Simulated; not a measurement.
# Angle-resolved view of the (110) face of hcp Mg (20-atom slab), part 2 of 4

Aim: the bands that angle-resolved photoemission would see on the (110) face of hcp Mg (20-atom slab), and the vacuum level.

DFT, PBEsol, plane-wave PAW, default files, scalar-relativistic.

So far. Step 2 (The crystal that the slab is cut from): At the Fermi level the DOS is 0.78 states/eV a cell.

## Step 4: Layer-resolved bands, DOS and potential

This is the main run. States are solved along the surface zone's path and weighed by where they lie along the normal, since photoemission sees the top layers.

input.yaml reads:

```yaml
crystal:
  lattice:
    - [5.2103, 0.0, 0.0]
    - [0.0, 5.5586706568, 0.0]
    - [0.0, 0.0, 30.4418500001]
  atoms:
    - { symbol: Mg, position: [0.75, 0.341702894, 0.7310236139] }
    - { symbol: Mg, position: [0.25, 0.658297106, 0.7310236139] }
    - { symbol: Mg, position: [0.75, 0.8405221008, 0.6839945151] }
    - { symbol: Mg, position: [0.25, 0.1594778992, 0.6839945151] }
    - { symbol: Mg, position: [0.75, 0.3346630029, 0.6299046105] }
    - { symbol: Mg, position: [0.25, 0.6653369971, 0.6299046105] }
    - { symbol: Mg, position: [0.75, 0.833333333, 0.579067961] }
    - { symbol: Mg, position: [0.25, 0.166666667, 0.579067961] }
    - { symbol: Mg, position: [0.75, 0.333333333, 0.526355987] }
    - { symbol: Mg, position: [0.25, 0.666666667, 0.526355987] }
    - { symbol: Mg, position: [0.75, 0.833333333, 0.473644013] }
    - { symbol: Mg, position: [0.25, 0.166666667, 0.473644013] }
    - { symbol: Mg, position: [0.75, 0.333333333, 0.420932039] }
    - { symbol: Mg, position: [0.25, 0.666666667, 0.420932039] }
    - { symbol: Mg, position: [0.75, 0.8346630029, 0.3700953895] }
    - { symbol: Mg, position: [0.25, 0.1653369971, 0.3700953895] }
    - { symbol: Mg, position: [0.75, 0.3405221008, 0.3160054849] }
    - { symbol: Mg, position: [0.25, 0.6594778992, 0.3160054849] }
    - { symbol: Mg, position: [0.75, 0.841702894, 0.2689763861] }
    - { symbol: Mg, position: [0.25, 0.158297106, 0.2689763861] }
kpoints:
  mp_grid: { grid: [8, 8, 1] }
scf:
  occupations: { method: fermi_dirac, width: 0.05 }
  n_extra_bands: 26
hamiltonian:
  xc: pbesol
  pseudopotentials: { kind: paw }
output:
  forces: true
  write_potential: true
  volumetric_format: []
  efg: { contact_densities: true }
  dos:
    projected:
      site_lists:
        layer_1: [0, 1]
        layer_2: [2, 3]
        layer_3: [5, 4]
        middle: [8, 9, 10, 11]
        other_layers: [6, 7, 12, 13, 14, 15, 16, 17, 18, 19]
    de: 0.05
    e_range: [-30, 12]
    method: { smearing: { sigma: 0.15, scheme: gaussian } }
  eigenstates:
    kpoints:
      - [0.5, 0.0, 0.0]
      - [0.45, 0.0, 0.0]
      - [0.4, 0.0, 0.0]
      - [0.35, 0.0, 0.0]
      - [0.3, 0.0, 0.0]
      - [0.25, 0.0, 0.0]
      # [... 28 more points ...]
      - [0.5, 0.125, 0.0]
      - [0.5, 0.0625, 0.0]
    e_range: [-8.0, 4.0]
    unfold:
      supercell_matrix: [[1, 0, 0], [0, 1, 0], [0, 0, 1]]
      layers:
        axis: 3
        edges: [0.137578, 0.34305, 0.425924, 0.574076, 0.656948, 0.86242]
```

Run with:

```
dft run input.yaml --threads 4 --pin off --max-ram 12288MiB --backend cpu --events-out ev --progress --plain --runs-dir out
```

Numbers of over 12 decimals in the logs are rounded to 6 here.

What it wrote:

```text
[...]
Crystal: 20 atoms, lattice volume = 881.667 Å³
Basis set: ecut = 420 eV, 17283 PW (Γ), exchange–correlation on 72×80×432 points (8 copies of the dense FFT grid, shifted against one another)
Bands: 126, of which v1, the nominal top of the filled ones, is band 100 counted from 1 (99 counted from 0)
Symmetry: 8 space group operations
[...]
k-points: 25 of 64
[...]
SCF iter   1: F=—  HF=-38238.106848 eV  |F-HF|=—  |Δ(HF+E_count)|=         —  Δρ=1.50e-3  dr2=3.34e-2  ethr=1.77e-3  ⟨swp⟩=13.0  Hψ=16220  notcnv=0  defer=158
[...]
SCF iter   6: F=-38238.099947 eV  HF=-38238.099947 eV  |F-HF|=8.00e-11  |Δ(HF+E_count)|=   1.21e-7  Δρ=5.84e-7  dr2=1.10e-8  ethr=5.00e-11  ⟨swp⟩=24.9  Hψ=24130  notcnv=0
SCF 1 converged in 6 iterations: F = -38238.099947 eV  dr2 = 1.10e-8
[...]
SCF converged after 6 iterations
Free energy (F): -38238.099947 eV
[...]
Internal energy: -38238.017530 eV  (E = F + TS)
E sigma→0 (E₀):  -38238.058738 eV
Entropy (-TS):   -0.082417 eV (-4.121 meV/atom)
Fermi energy:    1.321194 eV
[...]
--- Forces (eV/Å), atoms counted from 1 ---
  atom   1  Mg     0.00000000     0.01833069     0.03226584
  atom   2  Mg     0.00000000    -0.01833069     0.03226584
  atom   3  Mg    -0.00000000    -0.01597190     0.00465908
  atom   4  Mg    -0.00000000     0.01597190     0.00465908
  atom   5  Mg    -0.00000000     0.01344880    -0.00232092
  atom   6  Mg    -0.00000000    -0.01344880    -0.00232092
  atom   7  Mg     0.00000000     0.04072659    -0.07855063
  atom   8  Mg     0.00000000    -0.04072659    -0.07855063
  atom   9  Mg     0.00000000     0.01259354    -0.02765466
  atom  10  Mg     0.00000000    -0.01259354    -0.02765466
  atom  11  Mg     0.00000000     0.01259354     0.02765466
  atom  12  Mg     0.00000000    -0.01259354     0.02765466
  atom  13  Mg     0.00000000     0.04072659     0.07855063
  atom  14  Mg     0.00000000    -0.04072659     0.07855063
  atom  15  Mg    -0.00000000     0.01344880     0.00232092
  atom  16  Mg    -0.00000000    -0.01344880     0.00232092
  atom  17  Mg    -0.00000000    -0.01597190    -0.00465908
  atom  18  Mg    -0.00000000     0.01597190    -0.00465908
  atom  19  Mg     0.00000000     0.01833069    -0.03226584
  atom  20  Mg     0.00000000    -0.01833069    -0.03226584
  max |Σ_I F_I| component: 0.00e0 eV/Å
[...]
atom   1  Mg V_zz =    +1.629387   η = 0.0475   by run symmetry: allowed
            electrostatic potential = -1093.781565 V   contact ρ = 7767.898434 e/Å³
  atom   2  Mg V_zz =    +1.629387   η = 0.0475   by run symmetry: allowed
            electrostatic potential = -1093.781565 V   contact ρ = 7767.898434 e/Å³
  atom   3  Mg V_zz =    +0.494221   η = 0.3445   by run symmetry: allowed
            electrostatic potential = -1094.148550 V   contact ρ = 7766.338290 e/Å³
  atom   4  Mg V_zz =    +0.494221   η = 0.3445   by run symmetry: allowed
            electrostatic potential = -1094.148550 V   contact ρ = 7766.338290 e/Å³
  atom   5  Mg V_zz =    -0.151685   η = 0.8962   by run symmetry: allowed
            electrostatic potential = -1094.132830 V   contact ρ = 7766.375858 e/Å³
  atom   6  Mg V_zz =    -0.151685   η = 0.8962   by run symmetry: allowed
            electrostatic potential = -1094.132830 V   contact ρ = 7766.375858 e/Å³
  atom   7  Mg V_zz =    -0.152184   η = 0.0306   by run symmetry: allowed
            electrostatic potential = -1094.116407 V   contact ρ = 7766.359782 e/Å³
  atom   8  Mg V_zz =    -0.152184   η = 0.0306   by run symmetry: allowed
            electrostatic potential = -1094.116407 V   contact ρ = 7766.359782 e/Å³
  atom   9  Mg V_zz =    -0.126253   η = 0.7352   by run symmetry: allowed
            electrostatic potential = -1094.140088 V   contact ρ = 7766.256251 e/Å³
  atom  10  Mg V_zz =    -0.126253   η = 0.7352   by run symmetry: allowed
            electrostatic potential = -1094.140088 V   contact ρ = 7766.256251 e/Å³
  atom  11  Mg V_zz =    -0.126253   η = 0.7352   by run symmetry: allowed
            electrostatic potential = -1094.140088 V   contact ρ = 7766.256251 e/Å³
  atom  12  Mg V_zz =    -0.126253   η = 0.7352   by run symmetry: allowed
            electrostatic potential = -1094.140088 V   contact ρ = 7766.256251 e/Å³
  atom  13  Mg V_zz =    -0.152184   η = 0.0306   by run symmetry: allowed
            electrostatic potential = -1094.116407 V   contact ρ = 7766.359782 e/Å³
  atom  14  Mg V_zz =    -0.152184   η = 0.0306   by run symmetry: allowed
            electrostatic potential = -1094.116407 V   contact ρ = 7766.359782 e/Å³
  atom  15  Mg V_zz =    -0.151685   η = 0.8962   by run symmetry: allowed
            electrostatic potential = -1094.132830 V   contact ρ = 7766.375858 e/Å³
  atom  16  Mg V_zz =    -0.151685   η = 0.8962   by run symmetry: allowed
            electrostatic potential = -1094.132830 V   contact ρ = 7766.375858 e/Å³
  atom  17  Mg V_zz =    +0.494221   η = 0.3445   by run symmetry: allowed
            electrostatic potential = -1094.148550 V   contact ρ = 7766.338290 e/Å³
  atom  18  Mg V_zz =    +0.494221   η = 0.3445   by run symmetry: allowed
            electrostatic potential = -1094.148550 V   contact ρ = 7766.338290 e/Å³
  atom  19  Mg V_zz =    +1.629387   η = 0.0475   by run symmetry: allowed
            electrostatic potential = -1093.781565 V   contact ρ = 7767.898434 e/Å³
  atom  20  Mg V_zz =    +1.629387   η = 0.0475   by run symmetry: allowed
            electrostatic potential = -1093.781565 V   contact ρ = 7767.898434 e/Å³
--- Band table (eV; the first three rows and the last of 25) ---
  k-point 0: bands = [... 96 lower, 0.5190, 0.6129, 0.9040, 1.0321, 1.2469, 1.2617, 1.3919, 1.7666, ... 22 higher]
  k-point 1: bands = [... 96 lower, 0.6822, 0.7774, 0.9765, 1.1991, 1.3140, 1.4606, 1.4782, 2.0747, ... 22 higher]
  k-point 2: bands = [... 96 lower, 0.8897, 1.2563, 1.5083, 1.5351, 1.6506, 1.6652, 1.9590, 2.1427, ... 22 higher]
  k-point 24: bands = [... 96 lower, -0.0092, -0.0092, -0.0092, -0.0092, 1.2156, 1.2156, 1.2156, 1.2156, ... 22 higher]
```

The job ended after 2.9 min (4 threads of Intel Xeon at 2.50GHz (Skylake/Cascade Lake), shared host; peak memory 3.9 GiB; 11 min of CPU time).

Numbers from this step:

```
free energy                                    : -38238.0999 eV
energy at zero smearing                        : -38238.0587 eV
smearing term TS                               : 0.08242 eV
Fermi energy                                   : 1.321 eV
share of occupied states in no projected shell : 0.2611 of the occupied states in the window
DOS at the Fermi level                         : 9.927 states/eV/cell
work function, upper face                      : 3.469 eV
work function, lower face                      : 3.469 eV
```

A(k,E), total over k along the path and E. Zero: Fermi level.

Values in eV⁻¹, 12 rows by 16 columns, each cell a mean:
```
4.9 6.1 6.0 7.2 9.0 6.4 5.6 6.1 4.8 5.0 5.9 3.4 2.0 5.8 5.2 4.6
3.1 5.2 7.2 7.6 5.8 7.3 7.0 5.4 5.1 5.7 3.2 2.7 2.9 3.8 5.0 3.5
5.9 6.1 8.0 5.2 4.5 5.0 7.1 5.6 6.2 5.2 3.6 3.2 3.9 3.8 5.9 6.2
6.8 6.9 4.6 5.0 4.5 5.5 6.6 8.5 6.4 3.6 3.6 2.7 2.6 2.9 4.4 6.8
7.7 5.1 4.1 4.8 6.0 6.0 5.4 5.4 5.2 3.5 3.2 3.7 2.6 3.7 3.7 6.3
3.0 4.7 5.4 6.4 7.2 4.6 2.6 1.9 2.9 5.4 3.5 3.6 3.6 3.4 4.6 3.9
2.0 1.7 2.6 3.4 2.6 2.7 2.0 1.8 2.1 3.1 5.5 4.4 4.6 4.8 4.2 2.1
2.1 2.4 2.8 1.2 1.0 2.2 2.5 1.9 2.0 2.1 3.2 6.1 6.5 5.1 2.3 2.1
2.7 2.8 1.3 0.8 0.6 0.9 2.5 2.7 2.3 2.4 3.5 4.3 5.0 3.8 3.0 2.4
3.3 1.8 1.2 1.3 1.4 1.3 1.3 3.2 3.9 3.7 2.4 0.6 0.2 1.3 3.0 3.7
0.3 1.3 1.9 1.9 1.8 1.9 1.9 0.9 0.3 0.2 0.1 0.1 0.1 0.1 0.1 0.2
0.1 0.1 0.1 0.4 0.6 0.3 0.1 0.1 0.1 0.1 0.0 0.0 0.0 0.0 0.0 0.1
```
Columns: k along the path (Å⁻¹) from 0 to 2.34 (not evenly spaced); rows upwards: E (eV) from -7.7 to 3.60.

A(k,E), top over k along the path and E. Zero: Fermi level.

Ten even steps from '0' (0.01 eV⁻¹) to '9' (2.76 eV⁻¹), each cell a mean:
```
1135435867865445552313344431014514401
6643374456555554434454784233233494366
1123647765656665433256313333433424511
3464486543124555754653422330002234453
7657655433453566456455333013542345457
6654323344324445664742300332122102556
3455553332244565566423354333133364443
7643223456644334456563302223532211367
3344453223454433311223132331013333323
3223434455654331112245534203531325443
0122123444321101110001232252024132200
1100223221122121110011354413532443221
1121011111112101112211012355154310001
1102221000000122110001223334643332211
1221100111111111112222101334543310111
3112100000000012222222332222222123333
2221001111111110122111222100001222222
1111111000000111112221100000000000111
0001110111111011100000000000000000000
0000001111111100000000000000000000000
0000000000000000000000000000000000000
0000000000000000000000000000000000000
```
Columns: k along the path (Å⁻¹) from 0 to 2.34 (not evenly spaced); rows upwards: E (eV) from -7.7 to 3.60.

A(k,E), middle over k along the path and E. Zero: Fermi level.

Ten even steps from '_' (0.01 eV⁻¹) to '@' (3.49 eV⁻¹), each cell a mean:
```
____====--::--++==**%%**------======--==..--::::----::______**--__====____
****++++--++--==--==++==----======++====++::==++==....::..::::==++::::****
....::--##++++==++++==++++++====++--::::::++::==......::::::::++..--==....
::----::--++==**==::....====**++==--::====::##::::::::______....++------::
------====++%%==::::::--::++++==----==::--##::----____::==::..--==##------
++++==::==++==--==--::::==--==++++++--++**....____::::::__..::..__::++==++
::::++%%++--::--::::--==--==**++****++##::::::--::..::::__::....--::====::
@@@@##--::..::--++++++====++--====##%%====::::__..::..::==::::::__..::##@@
==----========----==--++++==----==--::++..--..--::::--..__..::::------::==
++++====--::::--==++##**++====--....::::**==++----::__::--::..::::++==##++
__..::--==++++**==++++==::::__......______==::--::::==..__..--..--::++____
....____::::--::==----::::..::......______..++++--==..--++--::==--**::....
__......__....::......::....__..............__::++::++++..++==--==________
....__::::..::__________....::::....______....::--**--==**====++::::::....
..::::__..::__............::::......::::::....__..--****--**++--..__......
--....--::__________________..--..::::::::------::..::++%%++::..::--------
..::--..____..................__--::..........::====--______====--........
==::__........____________........::==========--..______________::--======
__..::::______............______::::....__________________________________
________::::::......__....::::::__________________________________________
______________............________________________________________________
__________________________________________________________________________
```
Columns: k along the path (Å⁻¹) from 0 to 2.34 (not evenly spaced); rows upwards: E (eV) from -7.7 to 3.60.

Peaks of A(k,E) at the labelled points: for each region the eleven nearest the zero at most, each over 6 % of that point's highest, and the highest may be left out; weight and spread sum the levels within three half widths or 0.3 eV, so near peaks share levels. Peaks of the spectral function, the first 40 of 123 rows:

```
point  weight on  E (eV)  A (1/eV)  weight near the peak  rms spread of levels (eV)
    X      total    -1.3     9.106                     4                      0.128
    X      total   -1.04     9.548                     4                      0.128
    X      total   -0.74     9.538                     2                          0
    X      total   -0.38     11.23                     6                      0.095
    X      total   -0.18     17.78                     8                      0.156
    X      total    0.04     10.34                     6                      0.113
    X      total    0.62     10.42                     4                      0.076
    X      total    0.76     10.43                     4                      0.076
    X      total    1.32      10.3                     4                      0.081
    X      total    1.48     10.41                     6                      0.188
    X      total    1.76     9.007                     4                      0.147
    X        top   -2.52     1.685                 0.414                          0
    X        top    -1.3      2.01                 0.618                       0.11
    X        top   -1.04     0.937                 0.618                       0.11
    X        top   -0.74     1.878                 0.415                          0
    X        top   -0.18     4.032                 1.565                      0.132
    X        top    0.04      2.49                 1.442                      0.113
    X        top    0.62     2.707                 1.041                      0.076
    X        top    0.76     2.696                 1.041                      0.076
    X        top    1.32      3.32                 1.256                      0.081
    X        top    1.46     3.026                 1.256                      0.081
    X        top    1.76     1.876                 0.974                      0.144
    X     middle   -2.52     1.733                 0.422                          0
    X     middle    -1.3     2.623                 1.468                      0.124
    X     middle   -1.04     3.998                 1.468                      0.124
    X     middle   -0.74     1.353                 0.188                          0
    X     middle   -0.38     4.843                 2.152                      0.102
    X     middle   -0.18     5.123                 2.347                      0.134
    X     middle    0.62     3.097                  1.13                      0.075
    X     middle    0.76     2.717                  1.13                      0.075
    X     middle    1.32     1.776                 0.754                       0.08
    X     middle    1.48     2.225                 1.196                      0.185
    X     middle    1.76      1.99                 0.886                      0.147
    Γ      total   -1.74     10.04                     3                      0.063
    Γ      total    -1.3     11.02                     5                      0.086
    Γ      total   -1.16     13.07                     5                      0.086
    Γ      total   -0.78     7.255                     2                      0.047
    Γ      total    -0.4     6.515                     2                      0.064
    Γ      total    -0.3     6.806                     4                       0.15
    Γ      total   -0.06     10.03                     4                      0.129
```

* holds the states left over by the projection beside any projected weight of its own. The DOS by E, zero at the Fermi level; read off at these points; values in states/eV/cell:

```
E (eV)   total   Mg 3s   Mg 3p*
 -8.68       0       0        0
 -8.38       0       0        0
 -8.07       0       0        0
 -7.67       0       0        0
 -7.38       0       0        0
 -7.08  0.0126  0.0126   1.6e-5
 -6.78   0.819   0.818  0.00117
 -6.38    2.19    2.18  0.00674
 -6.08    2.85    2.83   0.0124
 -5.78    3.29    3.27   0.0238
 -5.47    3.88    3.84   0.0389
 -5.08    3.94    3.88   0.0620
 -4.78    4.74    4.64   0.0989
 -4.47    5.13    4.98    0.149
 -4.17    4.87    4.68    0.184
 -3.77    6.41    6.05    0.368
 -3.48    6.47    6.00    0.472
 -3.17    6.24    5.62    0.619
 -2.88    5.83    5.10    0.731
 -2.48    8.06    6.64     1.41
 -2.17    7.06    5.61     1.45
 -1.88    7.76    5.63     2.14
 -1.57    7.78    4.91     2.88
 -1.18    9.06    4.70     4.36
 -0.88    10.4    4.60     5.83
 -0.57    8.16    2.99     5.17
 -0.28    7.64    2.54     5.10
  0.03    10.1    3.90     6.23
  0.12    10.8    3.46     7.31
  0.23    11.2    3.35     7.87
  0.42    9.80    3.33     6.47
  0.72    9.21    2.48     6.73
  1.02    10.5    2.47     8.01
  1.43    9.90    1.89     8.01
  1.73    11.9    2.03     9.92
  1.82    12.3    2.04     10.3
  2.02    10.7    1.75     8.94
  2.33    10.3    1.50     8.82
  2.62    13.1    1.42     11.7
  2.73    11.9    1.31     10.6
  3.02    14.1    1.38     12.7
  3.33    12.7   0.887     11.8
```

Sums over each group's atoms; a table of it gives point samples, which can step over narrow peaks. Table of DOS of the group by E, zero at the Fermi level; values in states/eV:

```
E (eV)  other layers: Mg 3s  middle: Mg 3s  layer 1: Mg 3s  layer 3: Mg 3s  layer 2: Mg 3s
 -8.62                    0              0               0               0               0
 -8.03                    0              0               0               0               0
 -7.42                    0              0               0               0               0
 -6.83                0.286          0.205         0.00908          0.0667          0.0317
 -6.22                 1.20          0.402          0.0772           0.339           0.220
 -5.62                 1.68          0.758           0.202           0.435           0.419
 -5.03                 2.03          0.790           0.306           0.460           0.506
 -4.42                 2.55          0.977           0.448           0.483           0.597
 -3.83                 2.82           1.11           0.578           0.522           0.587
 -3.23                 2.65           1.01           0.588           0.543           0.550
 -2.62                 2.98           1.30           0.723           0.558           0.574
 -2.23                 2.83          0.940           0.701           0.645           0.523
 -1.62                 2.67          0.835           0.600           0.548           0.621
 -1.02                 2.35          0.941           0.584           0.405           0.493
 -0.42                 1.39          0.535           0.357           0.312           0.215
 -0.03                 1.92          0.796           0.460           0.351           0.339
  0.17                 1.73          0.645           0.418           0.318           0.299
  0.78                 1.27          0.424           0.349           0.218           0.232
  1.38                0.910          0.356           0.246           0.172           0.213
  1.98                0.896          0.382           0.239           0.140           0.193
  2.58                0.735          0.307           0.150           0.121           0.131
  3.17                0.534          0.255          0.0981           0.108          0.0997
```

(Part 2 of 4 ends here.)

[Logs are printed without paths, hosts, clocks, repeated set-up lines and the standing remarks that a program may print on its own settings, such as how far it seeks lower states.]

[Hosts, paths, dates, database ids (printed as entryN), source tags and the programs' standing remarks are cut or masked in the printed files.]

[Maps of the electrostatic potential energy from the program leave out the sawtooth potential of an applied field or a dipole correction, so their vacuum need not be flat; work functions include it.]
